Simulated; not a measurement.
# Levels of theory for the phonons of TaSe2 (P6_3/mmc)

Wanted: the same phonon run on TaSe2 (P6_3/mmc) at several levels of theory.

Method: DFT PBEsol, scalar-relativistic, plane waves, PAW; PAW set soft_1, in the first sound run; inputs show where later runs differ.

**What experiment says.**

“Doping effects on charge density instability in non-centrosymmetric PbxTaSe2” (2015, arxiv:1505.00748) reports for TaSe2, 2H hexagonal, by micro-Raman, 532 nm (single crystal grown by chemical vapour transport, cleaved, 300 K): Raman mode (E2g(1), in-plane Ta-Se stretching) 209 cm⁻¹; Raman mode (A1g, out-of-plane Se vibration) 236 cm⁻¹.

## Step 1: Starting point

The structure is hexagonal, space group P6_3/mmc (No. 194). The conventional cell has a = 3.430 Å, b = 3.430 Å, c = 12.710 Å, α = 90.00°, β = 90.00°, γ = 120.00°. Nearest to Ta lie 6 Se at 2.60 Å. Nearest to Se lie 3 Ta at 2.60 Å. Farther neighbours and most contacts between anions are not listed.

## Step 2: Bringing the structure to rest

Harmonic phonons are second derivatives at a point where the forces vanish, and they are wanted at zero stress, so atoms and cell are relaxed first.

input.yaml reads:

```yaml
crystal:
  lattice:
    - [3.43, 0.0, 0.0]
    - [-1.715, 2.970467135, 0.0]
    - [0.0, 0.0, 12.71]
  atoms:
    - { symbol: Ta, position: [0.0, 0.0, 0.25] }
    - { symbol: Ta, position: [0.0, 0.0, 0.75] }
    - { symbol: Se, position: [0.3333333333, 0.6666666667, 0.118] }
    - { symbol: Se, position: [0.6666666667, 0.3333333333, 0.618] }
    - { symbol: Se, position: [0.3333333333, 0.6666666667, 0.382] }
    - { symbol: Se, position: [0.6666666667, 0.3333333333, 0.882] }
kpoints:
  mp_grid: { grid: [12, 12, 4] }
hamiltonian:
  xc: pbesol
  pseudopotentials: { kind: paw, paw: { folder: soft_1 }, xc_functional: pbe }
scf:
  occupations: { method: gaussian, width: 0.1 }
output:
  forces: true
  stress: true
  eigenvalues: true
relax:
  adjacent_minimum: "off"
  f_tol: 0.005
  max_steps: 80
  cell: { stress_tol: 0.05 }
```

The run is started by

```sh
dft run input.yaml --threads 16 --pin off --max-ram 61440MiB --backend cuda --events-out ev --progress --plain --runs-dir out --max-vram 78GiB
```

Numbers of over 12 decimals in the logs are rounded to 6 here.

Output:

```text
Engine: dft, aarch64-unknown-linux-gnu
Pseudopotentials: kind: paw
Pseudopotential: Ta, paw, valence charge 13, recommended cutoff 420 eV (normal), soft_1/Ta.paw
Pseudopotential: Se, paw, valence charge 16, recommended cutoff 420 eV (normal), soft_1/Se.paw
Functional definition: PBEsol
  exchange = pbesol_x
  correlation = pbesol_c
[...]
Crystal: 6 atoms, lattice volume = 129.498 Å³
Basis set: ecut = 420 eV, 2515 PW (Γ), exchange–correlation on 48×48×180 points (8 copies of the dense FFT grid, shifted against one another)
Bands: 54, of which v1, the nominal top of the filled ones, is band 45 counted from 1 (44 counted from 0)
Symmetry: 24 space group operations
Space group: P63/mmc (ITA 194), of the structure as read, at distance tolerance 5.1e-5 Å
k-points: 57 of 576
Non-local potential: Ta, projectors of the file, l = 0: 3, l = 1: 2, l = 2: 2, l = 3: 1
Non-local potential: Se, projectors of the file, l = 0: 2, l = 1: 2, l = 2: 3, l = 3: 1
PAW form: soft (Blöchl's): semilocal exchange-correlation on the pseudo side does not see the compensation charge
PAW frozen core: Ta, regenerated for the run's functional, and the local potential with it (the file was generated under x = pbe(κ = 0.804, μ = 0.219515), c = pbe(β = 0.066725))
PAW frozen core: Se, regenerated for the run's functional, and the local potential with it (the file was generated under x = pbe(κ = 0.804, μ = 0.219515), c = pbe(β = 0.066725))
PAW one-centre angular grid: Ta, 590 points (default); XC on 64 Gauss nodes
PAW one-centre angular grid: Se, 590 points (default); XC on 64 Gauss nodes
Initial density: superposition of atomic densities (chi_scale 0.1, normalization cell, long waves kept (reshape's long-wave potential 0.12 eV rms))
Initial wavefunctions: pseudopotential atomic-orbital guess
[...]
Functional: x = pbesol(κ = 0.804, μ = 0.123457), c = pbesol(β = 0.046)
SCF iter   1: F=—  HF=-41325.825572 eV  |F-HF|=—  |Δ(HF+E_count)|=         —  Δρ=1.08e-1  dr2=6.99e1  ethr=3.10e-3  ⟨swp⟩=6.1  Hψ=10803  notcnv=0
preconditioner: auto → LDOS  [metal: Δε(μ)=0.037 eV  Ē_g=7.737 eV  σ=0.100 eV  W_gap=0.20  n_scr=40 (ndim 8)  ℏωp=19.0 eV  f_vac=0.013  D(μ)=4.59/eV (n_scr^D=40)  β→1.0]
SCF iter   2: F=—  HF=-41317.371932 eV  |F-HF|=—  |Δ(HF+E_count)|=    8.45e0  Δρ=3.74e-2  dr2=3.77e0  ethr=3.10e-3  ⟨swp⟩=4.1  Hψ=7329  notcnv=0  defer=56
[...]
SCF iter   9: F=-41316.718212 eV  HF=-41316.718212 eV  |F-HF|=2.87e-9  |Δ(HF+E_count)|=   2.27e-8  Δρ=3.10e-6  dr2=1.17e-8  ethr=1.11e-10  ⟨swp⟩=7.8  Hψ=12953  notcnv=0
SCF 1 converged in 9 iterations: F = -41316.718212 eV  dr2 = 1.17e-8
  greatest PAW one-centre occupation: 1.000 electrons in one spin orbital (limit 2), on the Se atom at site 3 (counted from 0), in its partial waves of l = 2
relax step   1: F+E_penalty+E_count = -41316.71821150 eV  Δ(F+E_penalty+E_count) = +0.000e0 eV  max|allowed force component| = 1.835e-1 eV/Å  Δτ_max = 0.0000 Å  P = -1.413 GPa  Ω = 129.498 Å³  (9 SCF iters, dr2 threshold 1.00e-7 eV, accepted)
[...]
Crystal: 6 atoms, lattice volume = 126.869 Å³
Basis set: ecut = 420 eV, 2467 PW (Γ), exchange–correlation on 48×48×180 points (8 copies of the dense FFT grid, shifted against one another)
[...]
iter 1 solved again at ethr=7.46e-5 eV; its pass at ethr=3.10e-3 eV (dr2=6.71e-2 eV) is discarded
SCF iter   1: F=—  HF=-41316.723046 eV  |F-HF|=—  |Δ(HF+E_count)|=         —  Δρ=3.62e-3  dr2=6.74e-2  ethr=7.46e-5  ⟨swp⟩=1.0  Hψ=12986  notcnv=0
preconditioner: auto → LDOS  [metal: Δε(μ)=0.016 eV  Ē_g=8.489 eV  σ=0.100 eV  W_gap=0.09  n_scr=40 (ndim 8)  ℏωp=19.2 eV  f_vac=0.026  D(μ)=5.07/eV (n_scr^D=52)  β→1.0]
SCF iter   2: F=—  HF=-41316.713415 eV  |F-HF|=—  |Δ(HF+E_count)|=   9.63e-3  Δρ=1.70e-3  dr2=4.26e-3  ethr=7.46e-5  ⟨swp⟩=2.0  Hψ=3867  notcnv=0
[...]
SCF iter   6: F=-41316.712861 eV  HF=-41316.712862 eV  |F-HF|=4.97e-7  |Δ(HF+E_count)|=   2.02e-7  Δρ=1.85e-5  dr2=4.99e-7  ethr=6.67e-10  ⟨swp⟩=6.2  Hψ=16250  notcnv=0
SCF 2 converged in 6 iterations: F = -41316.712861 eV  dr2 = 4.99e-7
  greatest PAW one-centre occupation: 1.000 electrons in one spin orbital (limit 2), on the Se atom at site 4 (counted from 0), in its partial waves of l = 2
relax step   2: F+E_penalty+E_count = -41316.71286118 eV  Δ(F+E_penalty+E_count) = +5.350e-3 eV  max|allowed force component| = 2.528e-1 eV/Å  Δτ_max = 0.0135 Å  P = +1.937 GPa  Ω = 126.869 Å³  energy of the carried Pulay correction = +3.732e-4 eV  (6 SCF iters, dr2 threshold 6.00e-7 eV, rejected (line search))
[...]
relax step   3: F+E_penalty+E_count = -41316.72545986 eV  Δ(F+E_penalty+E_count) = -7.248e-3 eV  max|allowed force component| = 8.741e-4 eV/Å  Δτ_max = 0.0027 Å  P = -0.044 GPa  Ω = 128.174 Å³  energy of the carried Pulay correction = +1.870e-4 eV  (9 SCF iters, accepted)
[...]
relax step   4: F+E_penalty+E_count = -41316.72540215 eV  Δ(F+E_penalty+E_count) = +5.771e-5 eV  max|allowed force component| = 1.791e-2 eV/Å  Δτ_max = 0.0034 Å  P = +0.023 GPa  Ω = 127.834 Å³  energy of the carried Pulay correction = +2.353e-4 eV  (7 SCF iters, dr2 threshold 8.10e-9 eV, rejected (line search))
[...]
relax step   5: F+E_penalty+E_count = -41316.72549685 eV  Δ(F+E_penalty+E_count) = -3.698e-5 eV  max|allowed force component| = 2.962e-4 eV/Å  Δτ_max = 0.0011 Å  P = -0.003 GPa  Ω = 128.048 Å³  energy of the carried Pulay correction = +2.049e-4 eV  (8 SCF iters, accepted)
[...]
relax step   6: F+E_penalty+E_count = -41316.72529109 eV  Δ(F+E_penalty+E_count) = +2.058e-4 eV  max|allowed force component| = 3.431e-4 eV/Å  Δτ_max = 0.0000 Å  P = -0.002 GPa  Ω = 128.048 Å³  stress off target by 5.50e-3 GPa  SCF on the basis re-selected at this cell (its energy is not comparable with the rows above)  (4 SCF iters)
[...]
SCF converged after 4 iterations
Free energy (F): -41316.725291 eV
Harris-Foulkes:  -41316.725291 eV  (|F-HF|=5.82e-11)
Internal energy: -41316.699744 eV  (E = F + TS)
E sigma→0 (E₀):  -41316.712518 eV
Entropy (-TS):   -0.025547 eV (-4.258 meV/atom)
Fermi energy:    11.131546 eV
--- Per-component energies (eV) ---
  E_band       = -1748.207847
  E_kinetic    = 1231.394669
  E_local      = -11850.415108  (includes V_loc(G=0)·N_el)
  E_nonlocal   = -1428.263453
  E_hartree    = 6048.304038
  E_xc         = -977.248543
  E_vxc        = -830.118492  (∫ρ·V_xc dr)
  E_paw        = -24708.067463  (= ΣΔE_a)
  E_vpaw       = -967.412162  (= ΣTr[D̂ρ^β])
  E_aug_tail   = -0.001299  (compensation charges beyond the density's cutoff)
  E_ewald      = -9636.863819
  E_core_change = 4.461233  (= ΣΔE_core)
  E_smearing   = -0.025547  (= −TS)
  E_closure    = 0.000000  (closes the sum)
  Σ components = -41316.725291   (vs F -41316.725291, Δ=0.00e0)
--- Forces (eV/Å), atoms counted from 1 ---
  atom   1  Ta    -0.00000000     0.00000000     0.00000000
  atom   2  Ta     0.00000000     0.00000000    -0.00000000
  atom   3  Se     0.00000000     0.00000000    -0.00034306
  atom   4  Se    -0.00000000    -0.00000000    -0.00034306
  atom   5  Se     0.00000000     0.00000000     0.00034306
  atom   6  Se    -0.00000000    -0.00000000     0.00034306
  max |Σ_I F_I| component: 3.47e-18 eV/Å
--- Stress (GPa, compression-positive) ---
       -0.000456      -0.000000       0.000000
       -0.000000      -0.000456      -0.000000
        0.000000      -0.000000      -0.005495
  P = ⅓ Tr σ = -0.0021 GPa (-0.021 kbar)
--- Band table (eV; the first three rows and the last of 57) ---
  k-point 0: bands = [... 41 lower, 10.3056, 10.3056, 11.0689, 11.3378, 12.4545, 14.2687, 14.2687, 14.4205, ... 5 higher]
  k-point 1: bands = [... 41 lower, 10.2989, 10.2989, 10.3699, 11.8360, 12.3992, 14.2815, 14.2815, 14.3805, ... 5 higher]
  k-point 2: bands = [... 41 lower, 10.2823, 10.2823, 10.2823, 12.2115, 12.2115, 14.3209, 14.3209, 14.3209, ... 5 higher]
  k-point 56: bands = [... 41 lower, 8.2818, 9.2814, 9.2814, 11.8453, 11.8453, 13.3651, 13.3651, 14.4969, ... 5 higher]
--- Relaxed structure (5 steps of the walk, 3 accepted, 1 SCFs on fresh bases) ---
  F+E_penalty+E_count = -41316.72529109 eV   max|allowed force component| = 3.431e-4 eV/Å   (the final SCF, on the basis selected at the relaxed cell)
  cell:  # Å, volume = 128.0478 Å³
    - [3.417140, 0.0, 4.756898619346763e-19]
    - [-1.708570, 2.959330, -2.3784493096733785e-19]
    - [1.7626875058804714e-18, 0, 12.662391]
  atoms:
    - { symbol: Ta, position: [0, 0, 0.25] }
    - { symbol: Ta, position: [0, 0, 0.75] }
    - { symbol: Se, position: [0.333333, 0.666667, 0.118131] }
    - { symbol: Se, position: [0.666667, 0.333333, 0.618131] }
    - { symbol: Se, position: [0.333333, 0.666667, 0.381869] }
    - { symbol: Se, position: [0.666667, 0.333333, 0.881869] }
```

Run time: 5.8 s. Hardware: 1 × NVIDIA GB200 with 16 threads of Arm Neoverse V2, shared host; peak memory 1 GiB.

The steps of the relaxation:

```
step  energy less that of the first step (eV)  largest force component (eV/Å)  pressure (GPa)  volume (Å³)
   1                                   0.0000                          0.1835           -1.41       129.50
   2                                   0.0054                          0.2528            1.94       126.87
   3                                  -0.0072                          0.0009           -0.04       128.17
   4                                  -0.0072                          0.0179            0.02       127.83
   5                                  -0.0073                          0.0003            0.00       128.05
   6                                  -0.0071                          0.0003            0.00       128.05
```

The log counts 1 steps on a newly chosen plane-wave basis, not all of them marked here; energy and pressure can jump at such steps. Relaxation steps 2, 4 were tried and not accepted.

The run keeps the 24 symmetry operations that it works with, so distortions that break them were not tested.

```
conventional cell, symmetrised  before   after  change
                         a (Å)   3.430   3.417  -0.4 %
                         b (Å)   3.430   3.417  -0.4 %
                         c (Å)  12.710  12.662  -0.4 %
              volume (Å³/atom)   21.58   21.34  -1.1 %
```

The relaxed structure:

```cif
data_structure
_symmetry_space_group_name_H-M 'P 1'
_symmetry_Int_Tables_number 1
_cell_length_a 3.4171
_cell_length_b 3.4171
_cell_length_c 12.6624
_cell_angle_alpha 90.000
_cell_angle_beta 90.000
_cell_angle_gamma 120.000
_cell_volume 128.05
loop_
_atom_site_label
_atom_site_type_symbol
_atom_site_fract_x
_atom_site_fract_y
_atom_site_fract_z
_atom_site_occupancy
Ta1 Ta 0.00000 0.00000 0.25000 1
Ta2 Ta 0.00000 0.00000 0.75000 1
Se3 Se 0.33333 0.66667 0.11813 1
Se4 Se 0.66667 0.33333 0.61813 1
Se5 Se 0.33333 0.66667 0.38187 1
Se6 Se 0.66667 0.33333 0.88187 1
```

This step gave:

```
pressure          : -0.002136 GPa
volume per atom   : 21.34 Å³
gap on the k-mesh : 0 eV
```

In this step the volume went from 21.58 to 21.34 Å³/atom.

## Step 3: Tight relaxation

Phonons need a cell at rest on their own settings, so the relaxation is repeated with tight tolerances on forces and stress on the k mesh and occupations of the first response run.

input.yaml, the sections that differ from step 2:

```yaml
crystal:
  lattice:
    - [3.4171403147, 0.0, 0.0]
    - [-1.7085701573, 2.9593303208, 0.0]
    - [0.0, 0.0, 12.6623908047]
  atoms:
    - { symbol: Ta, position: [0.0, 0.0, 0.25] }
    - { symbol: Ta, position: [0.0, 0.0, 0.75] }
    - { symbol: Se, position: [0.3333333333, 0.6666666667, 0.118130559] }
    - { symbol: Se, position: [0.6666666667, 0.3333333333, 0.618130559] }
    - { symbol: Se, position: [0.3333333333, 0.6666666667, 0.381869441] }
    - { symbol: Se, position: [0.6666666667, 0.3333333333, 0.881869441] }
scf:
  occupations: { method: methfessel_paxton, width: 0.2 }
relax:
  adjacent_minimum: "off"
  f_tol: 0.001
  max_steps: 60
  cell: { stress_tol: 0.01 }
# kpoints, hamiltonian, output: as in step 2
```

Output:

```text
[...]
Crystal: 6 atoms, lattice volume = 128.048 Å³
Basis set: ecut = 420 eV, 2467 PW (Γ), exchange–correlation on 48×48×180 points (8 copies of the dense FFT grid, shifted against one another)
Bands: 54, of which v1, the nominal top of the filled ones, is band 45 counted from 1 (44 counted from 0)
Symmetry: 24 space group operations
[...]
cell:  # Å, volume = 127.9147 Å³
    - [3.416876, -2.8865295345475354e-11, 0.0]
    - [-1.708438, 2.959101, 0.0]
    - [0.0, 0.0, 12.651192]
  atoms:
    - { symbol: Ta, position: [0, 0, 0.250000] }
    - { symbol: Ta, position: [0, 0, 0.750000] }
    - { symbol: Se, position: [0.333333, 0.666667, 0.117999] }
    - { symbol: Se, position: [0.666667, 0.333333, 0.617999] }
    - { symbol: Se, position: [0.333333, 0.666667, 0.382001] }
    - { symbol: Se, position: [0.666667, 0.333333, 0.882001] }
[key lines of the parts left out:]
SCF converged after 5 iterations
Free energy (F): -41316.714378 eV
Fermi energy:    11.149121 eV
P = ⅓ Tr σ = -0.0015 GPa (-0.015 kbar)
```

Run time: 4.3 s. Hardware: 1 × NVIDIA GB200 with 16 threads; peak memory 1.1 GiB.

Little changed from the start: no atom moved by 0.005 Å and no cell edge by 0.1 %.

This step gave:

```yaml
pressure: -0.001452 GPa
volume_per_atom: 21.32 Å³
```

The largest force component left is 0.68 meV/Å and the pressure is -0.001 GPa, within the tolerances set. The cell now holds 21.32 Å³/atom.

## Step 4: Phonons at this level, level PBEsol, PAW; PAW set soft 1

Phonons at the base level, against which the other rungs are read.

input.yaml, the sections that differ from step 3:

```yaml
crystal:
  lattice:
    - [3.4168759383, 0.0, 0.0]
    - [-1.7084379691, 2.9591013642, 0.0]
    - [0.0, 0.0, 12.6511924696]
  atoms:
    - { symbol: Ta, position: [0.0, 0.0, 0.25] }
    - { symbol: Ta, position: [0.0, 0.0, 0.75] }
    - { symbol: Se, position: [0.3333333333, 0.6666666667, 0.1179985061] }
    - { symbol: Se, position: [0.6666666667, 0.3333333333, 0.6179985061] }
    - { symbol: Se, position: [0.3333333333, 0.6666666667, 0.3820014939] }
    - { symbol: Se, position: [0.6666666667, 0.3333333333, 0.8820014939] }
output:
  eigenvalues: true
phonons:
  method: dfpt
# kpoints, hamiltonian, scf: as in step 3
# relax: removed
```

Output:

```text
[...]
device memory: the entry about to start is reckoned to put 14.3 GiB on a device that reports 170.0 GiB free (of which the cap on the GPU budget leaves the run 78.0 GiB)
GPU FFT provider: cuFFT
GPU libraries: cuBLAS 13.8.1, cuFFT 12.4.0, cuSOLVER 12.3.2
GPU matrix products: emulated (plane waves: as basis.precision tells), large ones in fixed point in workspaces of 1.00 GiB
Crystal: 6 atoms, lattice volume = 127.915 Å³
Basis set: ecut = 420 eV, 2467 PW (Γ), exchange–correlation on 48×48×180 points (8 copies of the dense FFT grid, shifted against one another)
Bands: 54, of which v1, the nominal top of the filled ones, is band 45 counted from 1 (44 counted from 0)
Symmetry: 24 space group operations
k-points: 164 of 576 (irreducible under 2 space group operations, time reversal used)
[...]
GPU buffer pool allocated for 51840 grid points (all kernels)
GPU transforms: local potential and band sums: pruned to the plane-wave sphere, on 24×24×90
[...]
SCF iter   1: F=—  HF=-41325.908955 eV  |F-HF|=—  |Δ(HF+E_count)|=         —  Δρ=1.09e-1  dr2=6.97e1  ethr=3.10e-3  ⟨swp⟩=5.5  Hψ=30185  notcnv=0
[...]
SCF iter  12: F=-41316.714378 eV  HF=-41316.714378 eV  |F-HF|=0.00e0  |Δ(HF+E_count)|=  7.28e-12  S|Δr|=    0.00e0  Δρ=1.50e-8  dr2=3.05e-13  ethr=1.00e-12  ⟨swp⟩=10.8  Hψ=42799  notcnv=0
SCF 1 converged in 12 iterations: F = -41316.714378 eV  dr2 = 3.05e-13
[...]
NSCF: frozen V_eff on 57 k-points, pencils in batches of 32, up to order 216
[...]
NSCF: frozen V_eff on 57 k-points
[...]
DFPT response loops at q = (0, 0, 0) (fractional): preconditioner auto → Kerker (q_TF=auto, 2.573 Å⁻¹) (partly filled bands, converged f_vac=0.026); β = 1.00, the filter's whole step (`scf.mixing.beta` (0.50) is not read by the response loops under this deck's `scf.mixing.preconditioner`; to damp them name `kerker` or `kerker_dos`, under which they read `scf.mixing.beta`, and type it under 1.00, their step now; both keys bind the ground state too); Anderson in place of MSR1; while a model of the screening serves, it and β = 1 on shorter waves in the place of filter and β
SCF converged after 12 iterations
Stability not checked: this state was not tested for a lower state beside it, because cold or Methfessel-Paxton smearing, or corrected tetrahedra, fill the levels in a way that the test cannot read (fill_not_monotonic; see scf.lower_state_search)
Free energy (F): -41316.714378 eV
[...]
Internal energy: -41316.704685 eV  (E = F + TS)
E sigma→0 (E₀):  -41316.711955 eV
Entropy (-TS):   -0.009693 eV (-1.616 meV/atom)
Fermi energy:    11.149121 eV
[...]
--- Band table (eV; the first three rows and the last of 164) ---
  k-point 0: bands = [... 41 lower, 10.3237, 10.3237, 11.0943, 11.3539, 12.4741, 14.2845, 14.2845, 14.4360, ... 5 higher]
  k-point 1: bands = [... 41 lower, 10.3170, 10.3170, 10.3902, 11.8560, 12.4189, 14.2972, 14.2972, 14.3962, ... 5 higher]
  k-point 2: bands = [... 41 lower, 10.3001, 10.3001, 10.3001, 12.2316, 12.2316, 14.3366, 14.3366, 14.3366, ... 5 higher]
  k-point 163: bands = [... 41 lower, 8.3734, 9.6375, 9.6375, 11.3049, 11.3049, 13.8819, 13.8819, 14.6701, ... 5 higher]
--- Phonons (Γ-DFPT): 4 representative perturbations + reference (Σ response iterations 20) ---
  ASR residual: 5.358e-5 → 0.000e0 eV/Å²; symmetrization residual: 2.232e-9 eV/Å²
  ASR residual per site (eV/Å²): 2.35e-5 2.35e-5 5.36e-5 5.36e-5 5.36e-5 5.36e-5
  Γ frequencies (cm⁻¹): 0.00 0.00 0.00 20.90 20.90 31.63 134.89 134.89 136.63 136.63 204.87 204.87 207.32 207.32 228.33 233.26 243.33 266.62
  non-analytic LO–TO correction: not included (Born effective charges unavailable; polar crystals: no LO–TO splitting at Γ)
```

Elapsed: 5.4 s, on 1 × NVIDIA GB200 with 16 threads; peak memory 3.3 GiB; 19 s of CPU time.

Reading the cycles: dr2 is the Hartree energy of the density residual (eV), the measure of convergence; HF is the Harris–Foulkes estimate of the energy, which meets the free energy F at convergence.

Numbers from this step:

| Item | Value |
| --- | --- |
| sum-rule residual before enforcement | 5.36e-5 eV/Å² |
| point group | 6/mmm |
| highest optical mode at the zone centre (no LO-TO term) | 266.6 cm⁻¹ |
| lowest optical zone-centre mode | 20.9 cm⁻¹ |

Patterns of degenerate modes are one choice out of their space. The modes at Γ (shares of kinetic energy by element, %):

```
mode  frequency (cm⁻¹)  symmetry  Ta %  Se %
   1               0.0  acoustic    53    47
   2               0.0  acoustic    53    47
   3               0.0  acoustic    53    47
   4              20.9       E2g    54    46
   5              20.9       E2g    54    46
   6              31.6       B1g    56    44
   7             134.9       E1g     0   100
   8             134.9       E1g     0   100
   9             136.6       E2u     0   100
  10             136.6       E2u     0   100
  11             204.9       E2g    46    54
  12             204.9       E2g    46    54
  13             207.3       E1u    47    53
  14             207.3       E1u    47    53
  15             228.3       B2u     0   100
  16             233.3       A1g     0   100
  17             243.3       A2u    47    53
  18             266.6       B1g    44    56
```

Displacements in mode 4 (20.9 cm⁻¹), the largest set to 1:
```
Ta1  1.00 -0.01  0.00
Ta2 -1.00  0.01  0.00
Se3  0.99 -0.01  0.00
Se4 -0.99  0.01  0.00
Se5  0.99 -0.01  0.00
Se6 -0.99  0.01  0.00
```

Displacements in mode 10 (136.6 cm⁻¹), the largest set to 1:
```
Ta1  0.00  0.00  0.00
Ta2  0.00  0.00  0.00
Se3 -1.00  0.00  0.00
Se4  1.00  0.00  0.00
Se5  1.00  0.00  0.00
Se6 -1.00  0.00  0.00
```

Acoustic zeros apart, the lowest mode solved is real, 20.9 cm⁻¹.

[end of part 1 of 2]

[Logs are printed without paths, hosts, clocks, repeated set-up lines and the standing remarks that a program may print on its own settings, such as how far it seeks lower states.]

[Hosts, paths, dates, database ids (printed as entryN), source tags and the programs' standing remarks are cut or masked in the printed files.]
